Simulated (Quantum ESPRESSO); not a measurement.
## How Mg2NCl (R-3m) screens a charge (Quantum ESPRESSO)

Aim: the relaxed cell of Mg2NCl (R-3m) and its electronic and static dielectric tensors, which screen a charged defect from its periodic copies.

Calculated with Quantum ESPRESSO 7.5; Quantum ESPRESSO plane-wave DFT, PBEsol, GBRV 1.5 PBEsol potentials.

**1. Starting point**

The structure is trigonal, space group R-3m (No. 166). The conventional cell has a = 3.321 Å, b = 3.321 Å, c = 18.009 Å, α = 90.00°, β = 90.00°, γ = 120.00°. Nearest to Mg lie 3 N at 2.17 Å and 3 Cl at 2.76 Å and 3 Mg at 2.79 Å. Nearest to N lie 6 Mg at 2.17 Å. Nearest to Cl lie 6 Mg at 2.76 Å. Farther neighbours and most contacts between anions are not listed.

**2. Relaxing cell and atoms**

Linear response needs a structure at rest, so cell and atoms are relaxed first, and a last SCF run takes the basis of the final cell.

The input, pw.in:

```
&CONTROL
  calculation = 'vc-relax'
  prefix = 'pwscf'
  outdir = './tmp'
  pseudo_dir = './pseudo'
  tprnfor = .true.
  tstress = .true.
  disk_io = 'low'
  nstep = 70
  forc_conv_thr = 0.00019
  etot_conv_thr = 0.0001
/
&SYSTEM
  ibrav = 0
  nat = 4
  ntyp = 3
  ecutwfc = 40
  ecutrho = 324
  nbnd = 20
  occupations = 'fixed'
/
&ELECTRONS
  conv_thr = 4d-09
  electron_maxstep = 100
  mixing_beta = 0.5
/
&IONS
  ion_dynamics = 'bfgs'
/
&CELL
  press_conv_thr = 0.3
/
ATOMIC_SPECIES
Mg    24.3050 mg_pbesol_v1.4.uspp.F.UPF
N     14.0070 n_pbesol_v1.2.uspp.F.UPF
Cl    35.4500 cl_pbesol_v1.4.uspp.F.UPF
CELL_PARAMETERS angstrom
   1.6606666000    0.9587863000    6.0029770000
  -1.6606666000    0.9587863000    6.0029770000
   0.0000000000   -1.9175726000    6.0029770000
ATOMIC_POSITIONS crystal
Mg     0.2228150000    0.2228150000    0.2228150000
Mg     0.7771850000    0.7771850000    0.7771850000
N      0.5000000000    0.5000000000    0.5000000000
Cl     1.0000000000    0.0000000000    0.0000000000
K_POINTS automatic
9 9 9 0 0 0
```

Command:

```
OMP_NUM_THREADS=1 mpirun -n 4 pw.x -nk 4 -in pw.in > pw.out
```

The log of the run:

```text
[shortened: banners, details of potentials and solvers, and blank lines are left out]
     Message from routine setup:
     using ibrav=0 with symmetry is DISCOURAGED, use correct ibrav instead
     K-points division:     npool     =       4
     G-vector sticks info
     bravais-lattice index     =            0
     lattice parameter (alat)  =      11.9087  a.u.
     unit-cell volume          =     387.0070 (a.u.)^3
     number of atoms/cell      =            4
     number of atomic types    =            3
     number of electrons       =        32.00
     number of Kohn-Sham states=           20
     kinetic-energy cutoff     =      40.0000  Ry
     charge density cutoff     =     324.0000  Ry
     scf convergence threshold =      4.0E-09
     mixing beta               =       0.5000
     number of iterations used =            8  plain     mixing
     energy convergence thresh.=      1.0E-04
     force convergence thresh. =      1.9E-04
     press convergence thresh. =      3.0E-01
     Exchange-correlation= SLA  PW   PSX  PSC
                           (   1   4  10   8   0   0   0)
     nstep                     =           70
     crystal axes: (cart. coord. in units of alat)
               a(1) = (   0.263522   0.152145   0.952580 )
               a(2) = (  -0.263522   0.152145   0.952580 )
               a(3) = (   0.000000  -0.304289   0.952580 )
     PseudoPot. # 1 for Mg read from file:
     mg_pbesol_v1.4.uspp.F.UPF
     Pseudo is Ultrasoft, Zval = 10.0
[...]
PseudoPot. # 2 for N  read from file:
     n_pbesol_v1.2.uspp.F.UPF
     Pseudo is Ultrasoft + core correction, Zval =  5.0
     PseudoPot. # 3 for Cl read from file:
     cl_pbesol_v1.4.uspp.F.UPF
     Pseudo is Ultrasoft + core correction, Zval =  7.0
[...]
atomic species   valence    mass     pseudopotential
     Mg               10.00    24.30500     Mg( 1.00)
     N                 5.00    14.00700     N ( 1.00)
     Cl                7.00    35.45000     Cl( 1.00)
     12 Sym. Ops., with inversion, found
     site n.     atom                  positions (alat units)
         1        Mg     tau(   1) = (   0.0000000   0.0000000   0.6367471  )
[... left out ...]
     number of k points=    85
                       cart. coord. in units 2pi/alat
        k(    1) = (   0.0000000   0.0000000   0.0000000), wk =   0.0027435
[... left out ...]
     Dense  grid:    38051 G-vectors     FFT dimensions: (  72,  72,  72)
     Smooth grid:    13185 G-vectors     FFT dimensions: (  48,  48,  48)
     starting charge      31.3995, renormalised to      32.0000
     Self-consistent Calculation
     iteration #  1     ecut=    40.00 Ry     beta= 0.50
     total energy              =    -303.53123879 Ry
     estimated scf accuracy    <       1.04691539 Ry
     iteration #  2     ecut=    40.00 Ry     beta= 0.50
[... left out ...]
     total energy              =    -303.88752389 Ry
     estimated scf accuracy    <       0.00000004 Ry
     iteration #  9     ecut=    40.00 Ry     beta= 0.50
[...]
k = 0.0000 0.0000 0.0000 (  1655 PWs)   bands (ev):
   -66.9620 -66.9523 -33.9933 -33.9378 -33.9017 -33.9017 -33.8854 -33.8854
[... left out ...]
          k = 0.0000-0.2434 0.0389 (  1651 PWs)   bands (ev):
   -66.9616 -66.9524 -33.9921 -33.9402 -33.9029 -33.9025 -33.8872 -33.8853
[... left out ...]
     [... the bands of further k-points are left out ...]
     highest occupied, lowest unoccupied level (ev):     7.0240    9.2176
!    total energy              =    -303.88752390 Ry
     estimated scf accuracy    <          1.5E-09 Ry
[... left out ...]
     convergence has been achieved in   9 iterations
     Forces acting on atoms (cartesian axes, Ry/au):
     atom    1 type  1   force =    -0.00000000    0.00000000   -0.00048372
[... left out ...]
     Total force =     0.000684     Total SCF correction =     0.000117
[...]
total   stress  (Ry/bohr**3)                   (kbar)     P=      -26.90
  -0.00019331  -0.00000000   0.00000000          -28.44       -0.00        0.00
[... left out ...]
     number of scf cycles    =   1
     number of bfgs steps    =   0
     enthalpy           new  =    -303.8875238951 Ry
     new trust radius        =       0.0190147372 bohr
[...]
new unit-cell volume =    381.72404 a.u.^3 (    56.56567 Ang^3 )
[...]
CELL_PARAMETERS (angstrom)
   1.652640892   0.954152655   5.978679968
[... left out ...]
ATOMIC_POSITIONS (crystal)
Mg               0.2228007863        0.2228007863        0.2228007863
[... left out ...]
     Self-consistent Calculation
[... left out ...]
          k = 0.0000 0.0000 0.0000 (  1655 PWs)   bands (ev):
[... left out ...]
          k = 0.0000-0.2460 0.0393 (  1651 PWs)   bands (ev):
[... left out ...]
     [... the bands of further k-points are left out ...]
     highest occupied, lowest unoccupied level (ev):     7.4486    9.8198
!    total energy              =    -303.88869027 Ry
[... left out ...]
     convergence has been achieved in   6 iterations
     Forces acting on atoms (cartesian axes, Ry/au):
[... left out ...]
     Total force =     0.000297     Total SCF correction =     0.000012
          total   stress  (Ry/bohr**3)                   (kbar)     P=       -0.06
[... left out ...]
     number of scf cycles    =   6
     number of bfgs steps    =   5
     enthalpy           old  =    -303.8886865551 Ry
     enthalpy           new  =    -303.8886902656 Ry
     CASE: enthalpy          _new < enthalpy          _old
     new trust radius        =       0.0007985678 bohr
[...]
new unit-cell volume =    374.44048 a.u.^3 (    55.48636 Ang^3 )
[...]
CELL_PARAMETERS (angstrom)
[... left out ...]
ATOMIC_POSITIONS (crystal)
[... left out ...]
     Self-consistent Calculation
[... left out ...]
          k = 0.0000 0.0000 0.0000 (  1631 PWs)   bands (ev):
   -66.4819 -66.4711 -33.5187 -33.4579 -33.4224 -33.4224 -33.4051 -33.4051
[... left out ...]
          k =-0.0000-0.2460 0.0394 (  1599 PWs)   bands (ev):
   -66.4815 -66.4713 -33.5173 -33.4607 -33.4238 -33.4233 -33.4071 -33.4049
[... left out ...]
     [... the bands of further k-points are left out ...]
     highest occupied, lowest unoccupied level (ev):     7.4476    9.8237
!    total energy              =    -303.88867330 Ry
[... left out ...]
     convergence has been achieved in  10 iterations
     Forces acting on atoms (cartesian axes, Ry/au):
     atom    1 type  1   force =     0.00000000   -0.00000000   -0.00004692
[... left out ...]
     Total force =     0.000066     Total SCF correction =     0.000029
[...]
total   stress  (Ry/bohr**3)                   (kbar)     P=       -0.05
  -0.00000009  -0.00000000   0.00000000           -0.01       -0.00        0.00
[... left out ...]
   JOB DONE.
```

The job ended after 5.3 min (4 MPI ranks of Intel Xeon Platinum 8259CL at 2.50GHz (Skylake/Cascade Lake), shared host; peak memory 0.65 GiB).

The volume goes from 57.35 to 55.48 Å³, a change of -3.3 %.

**3. Response to a field and to displacements**

After an SCF run on the relaxed cell, ph.x solves the response to a uniform field (electronic tensor, Born charges) and to each displacement at the zone centre; dynmat.x imposes the sum rule and adds the polar modes' share, which gives the static tensor.

The input, pw.in:

```
&CONTROL
  calculation = 'scf'
  prefix = 'pwscf'
  outdir = './tmp'
  pseudo_dir = './pseudo'
  tprnfor = .true.
  disk_io = 'low'
/
&SYSTEM
  ibrav = 0
  nat = 4
  ntyp = 3
  ecutwfc = 40
  ecutrho = 324
  nbnd = 20
  occupations = 'fixed'
/
&ELECTRONS
  conv_thr = 4d-09
  electron_maxstep = 100
  mixing_beta = 0.5
/
ATOMIC_SPECIES
Mg    24.3050 mg_pbesol_v1.4.uspp.F.UPF
N     14.0070 n_pbesol_v1.2.uspp.F.UPF
Cl    35.4500 cl_pbesol_v1.4.uspp.F.UPF
CELL_PARAMETERS angstrom
   1.6434106374    0.9488235652    5.9304172316
  -1.6434106374    0.9488235652    5.9304172316
   0.0000000000   -1.8976471305    5.9304172316
ATOMIC_POSITIONS crystal
Mg     0.2232353391    0.2232353391    0.2232353391
Mg     0.7767646609    0.7767646609    0.7767646609
N      0.5000000000    0.5000000000    0.5000000000
Cl     1.0000000000    0.0000000000    0.0000000000
K_POINTS automatic
8 8 8 0 0 0
```

The input, ph.in:

```
dielectric tensors
&INPUTPH
  prefix = 'pwscf'
  outdir = './tmp'
  tr2_ph = 1d-15
  epsil = .true.
  trans = .true.
  fildyn = 'dyn'
  alpha_mix(1) = 0.5
/
0.0 0.0 0.0
```

The input, dynmat.in:

```
&INPUT
  fildyn = 'dyn'
  asr = 'crystal'
  lperm = .true.
/
```

Command:

```
OMP_NUM_THREADS=1 mpirun -n 4 pw.x -nk 4 -in pw.in > pw.out
OMP_NUM_THREADS=1 mpirun -n 4 ph.x -nk 4 -in ph.in > ph.out
OMP_NUM_THREADS=1 dynmat.x -in dynmat.in > dynmat.out
```

The log of the run:

```text
[shortened: banners, details of potentials and solvers, and blank lines are left out]
[banner, memory and clock lines left out]
     ./tmp/pwscf.save/
     IMPORTANT: XC functional enforced from input :
     Exchange-correlation= PBESOL
                           (   1   4  10   8   0   0   0)
     Any further DFT definition will be discarded
     Please, verify this is what you really want
     G-vector sticks info
     Number and degeneracy of irreps per q-point
       N         xq(1)         xq(2)         xq(3)   N irreps
       1   0.000000000   0.000000000   0.000000000       8
        1   2   1   1   1   2   2   2
     Calculation of q =    0.0000000   0.0000000   0.0000000
     dielectric tensors
     bravais-lattice index     =            0
     lattice parameter (alat)  =      11.7666  a.u.
     unit-cell volume          =     374.4248 (a.u.)^3
     number of atoms/cell      =            4
     number of atomic types    =            3
     kinetic-energy cut-off    =      40.0000  Ry
     charge density cut-off    =     324.0000  Ry
     convergence threshold     =      1.0E-15
     beta                      =       0.5000
     number of iterations used =            4
     Exchange-correlation= PBESOL
                           (   1   4  10   8   0   0   0)
     crystal axes: (cart. coord. in units of alat)
               a(1) = (  0.2639  0.1524  0.9524 )
               a(2) = ( -0.2639  0.1524  0.9524 )
               a(3) = (  0.0000 -0.3048  0.9524 )
     Atoms inside the unit cell:
     site n.  atom      mass           positions (alat units)
        1  Mg     24.3050   tau(    1) = (    0.00000   -0.00000    0.63785  )
        2  Mg     24.3050   tau(    2) = (   -0.00000   -0.00000    2.21944  )
        3  N      14.0070   tau(    3) = (    0.00000   -0.00000    1.42864  )
        4  Cl     35.4500   tau(    4) = (    0.26393    0.15238    0.95243  )
     Computing dynamical matrix for
                    q = (   0.0000000   0.0000000   0.0000000 )
     13 Sym.Ops. (with q -> -q+G )
     G cutoff = 1136.2896  (  36827 G-vectors)     FFT grid: ( 72, 72, 72)
     G cutoff =  561.1307  (  12903 G-vectors)  smooth grid: ( 48, 48, 48)
     number of k points=    65
                       cart. coord. in units 2pi/alat
        k(    1) = (   0.0000000   0.0000000   0.0000000), wk =   0.0039062
[... left out ...]
     PseudoPot. # 1 for Mg read from file:
     mg_pbesol_v1.4.uspp.F.UPF
     Pseudo is Ultrasoft, Zval = 10.0
[...]
PseudoPot. # 2 for N  read from file:
     n_pbesol_v1.2.uspp.F.UPF
     Pseudo is Ultrasoft + core correction, Zval =  5.0
     PseudoPot. # 3 for Cl read from file:
     cl_pbesol_v1.4.uspp.F.UPF
     Pseudo is Ultrasoft + core correction, Zval =  7.0
[...]
Mode symmetry, D_3d (-3m)  point group:
     Electric field:
     Dielectric constant
     Born effective charges as d Force / d E
     Atomic displacements:
     There are    8 irreducible representations
     Representation     1      1 modes -  To be done
     Representation     2      2 modes -  To be done
     Representation     3      1 modes -  To be done
     Representation     4      1 modes -  To be done
[... left out ...]
      Ey  (        0.00000        1.98347       -0.00000 )
      Ez  (        0.00000       -0.00000        2.10864 )
           atom    2  Mg    Mean Z*:        2.02520
      Ex  (        1.98347        0.00000       -0.00000 )
      Ey  (       -0.00000        1.98347       -0.00000 )
      Ez  (        0.00000       -0.00000        2.10864 )
           atom    3  N     Mean Z*:       -2.57308
      Ex  (       -2.75308        0.00000        0.00000 )
      Ey  (        0.00000       -2.75308       -0.00000 )
      Ez  (       -0.00000       -0.00000       -2.21309 )
           atom    4  Cl    Mean Z*:       -1.48009
      Ex  (       -1.21928       -0.00000       -0.00000 )
      Ey  (       -0.00000       -1.21928       -0.00000 )
      Ez  (        0.00000       -0.00000       -2.00172 )
          Effective charges Sum: Mean:       -0.00278
             -0.00541       -0.00000        0.00000
[... left out ...]
          Effective charges (d Force / dE) in cartesian axis with asr applied:
           atom    1  Mg    Mean Z*:        2.02589
      E*x (        1.98483       -0.00000       -0.00000 )
      E*y (        0.00000        1.98483       -0.00000 )
      E*z (       -0.00000       -0.00000        2.10802 )
           atom    2  Mg    Mean Z*:        2.02589
      E*x (        1.98483        0.00000       -0.00000 )
      E*y (       -0.00000        1.98483       -0.00000 )
      E*z (       -0.00000       -0.00000        2.10802 )
           atom    3  N     Mean Z*:       -2.57239
      E*x (       -2.75172        0.00000        0.00000 )
      E*y (        0.00000       -2.75172        0.00000 )
      E*z (       -0.00000        0.00000       -2.21371 )
           atom    4  Cl    Mean Z*:       -1.47940
      E*x (       -1.21793       -0.00000        0.00000 )
      E*y (       -0.00000       -1.21793       -0.00000 )
      E*z (        0.00000       -0.00000       -2.00234 )
     Representation #   1 mode #   1
     Self-consistent Calculation
[... left out ...]
     Self-consistent Calculation
[... left out ...]
     Self-consistent Calculation
[... left out ...]
          Dielectric constant in cartesian axis
          (       4.489288667       0.000000000       0.000000000 )
          (       0.000000000       4.489288731       0.000000000 )
          (       0.000000000       0.000000000       4.943555818 )
[... left out ...]
     freq (    1) =      -0.263924 [THz] =      -8.803567 [cm-1]
     freq (    2) =       0.546998 [THz] =      18.245905 [cm-1]
     freq (    3) =       0.546998 [THz] =      18.245905 [cm-1]
     freq (    4) =       2.726752 [THz] =      90.954642 [cm-1]
     freq (    5) =       2.726752 [THz] =      90.954643 [cm-1]
     freq (    6) =       5.403965 [THz] =     180.256864 [cm-1]
     freq (    7) =       8.204531 [THz] =     273.673690 [cm-1]
     freq (    8) =       8.204531 [THz] =     273.673693 [cm-1]
     freq (    9) =      13.502467 [THz] =     450.393826 [cm-1]
     freq (   10) =      13.802734 [THz] =     460.409647 [cm-1]
     freq (   11) =      13.802734 [THz] =     460.409651 [cm-1]
     freq (   12) =      14.034201 [THz] =     468.130542 [cm-1]
[... left out ...]
     freq (   1-   1) =         -8.8  [cm-1]   --> A_2u L_2'       I
     freq (   2-   3) =         18.2  [cm-1]   --> E_u  L_3'       I
     freq (   4-   5) =         91.0  [cm-1]   --> E_u  L_3'       I
     freq (   6-   6) =        180.3  [cm-1]   --> A_2u L_2'       I
     freq (   7-   8) =        273.7  [cm-1]   --> E_g  L_3        R
     freq (   9-   9) =        450.4  [cm-1]   --> A_1g L_1        R
     freq (  10-  11) =        460.4  [cm-1]   --> E_u  L_3'       I
     freq (  12-  12) =        468.1  [cm-1]   --> A_2u L_2'       I
```

Elapsed: 26 min, on 4 MPI ranks; peak memory 1 GiB; 1.7 h of CPU time.

dynmat.x ends with

```
# mode   [cm-1]    [THz]      IR
    1     -0.00   -0.0000    0.0000
    2     -0.00   -0.0000    0.0000
    3      0.00    0.0000    0.0000
    4     91.10    2.7311    1.7288
    5     91.10    2.7311    1.7288
    6    180.27    5.4045    8.1882
    7    273.67    8.2045    0.0000
    8    273.67    8.2045    0.0000
    9    450.39   13.5025    0.0000
   10    460.45   13.8040   19.1876
   11    460.45   13.8040   19.1876
   12    467.97   14.0295   10.9292

Electronic dielectric permittivity tensor (relative, adimensional)
         4.489289    0.000000    0.000000
         0.000000    4.489289    0.000000
         0.000000    0.000000    4.943556

 ... with zone-center polar mode contributions
        15.975708    0.000000    0.000000
         0.000000   15.975709    0.000000
         0.000000    0.000000   16.547118
```

Electronic dielectric tensor:

```
4.49 0.00 0.00
0.00 4.49 0.00
0.00 0.00 4.94
```

Static dielectric tensor:

```
15.98  0.00  0.00
 0.00 15.98  0.00
 0.00  0.00 16.55
```

Optical modes at the zone centre without the long-range field (cm⁻¹): 91, 91, 180, 274, 274, 450, 460, 460, 468.

**4. Summary of results**

```
electronic dielectric constant, mean              : 4.64
static dielectric constant, mean                  : 16.17
lowest optical mode                               : 91 cm⁻¹
highest optical mode without the long-range field : 468 cm⁻¹
```

**Reading.** The electrons alone screen by 4.64 on average and the ions raise this to 16.17, so the ions give 71 % of the static constant. All optical modes are real, so the cell is stable against zone-centre distortions; other wavevectors weren't tested. A semilocal functional tends to give too large an electronic constant, the mesh wasn't converged for it, and all is harmonic and at 0 K.

[Logs are printed without paths, hosts, clocks, repeated set-up lines and the standing remarks that a program may print on its own settings, such as how far it seeks lower states.]

[Hosts, paths, dates, database ids (printed as entryN), source tags and the programs' standing remarks are cut or masked in the printed files.]
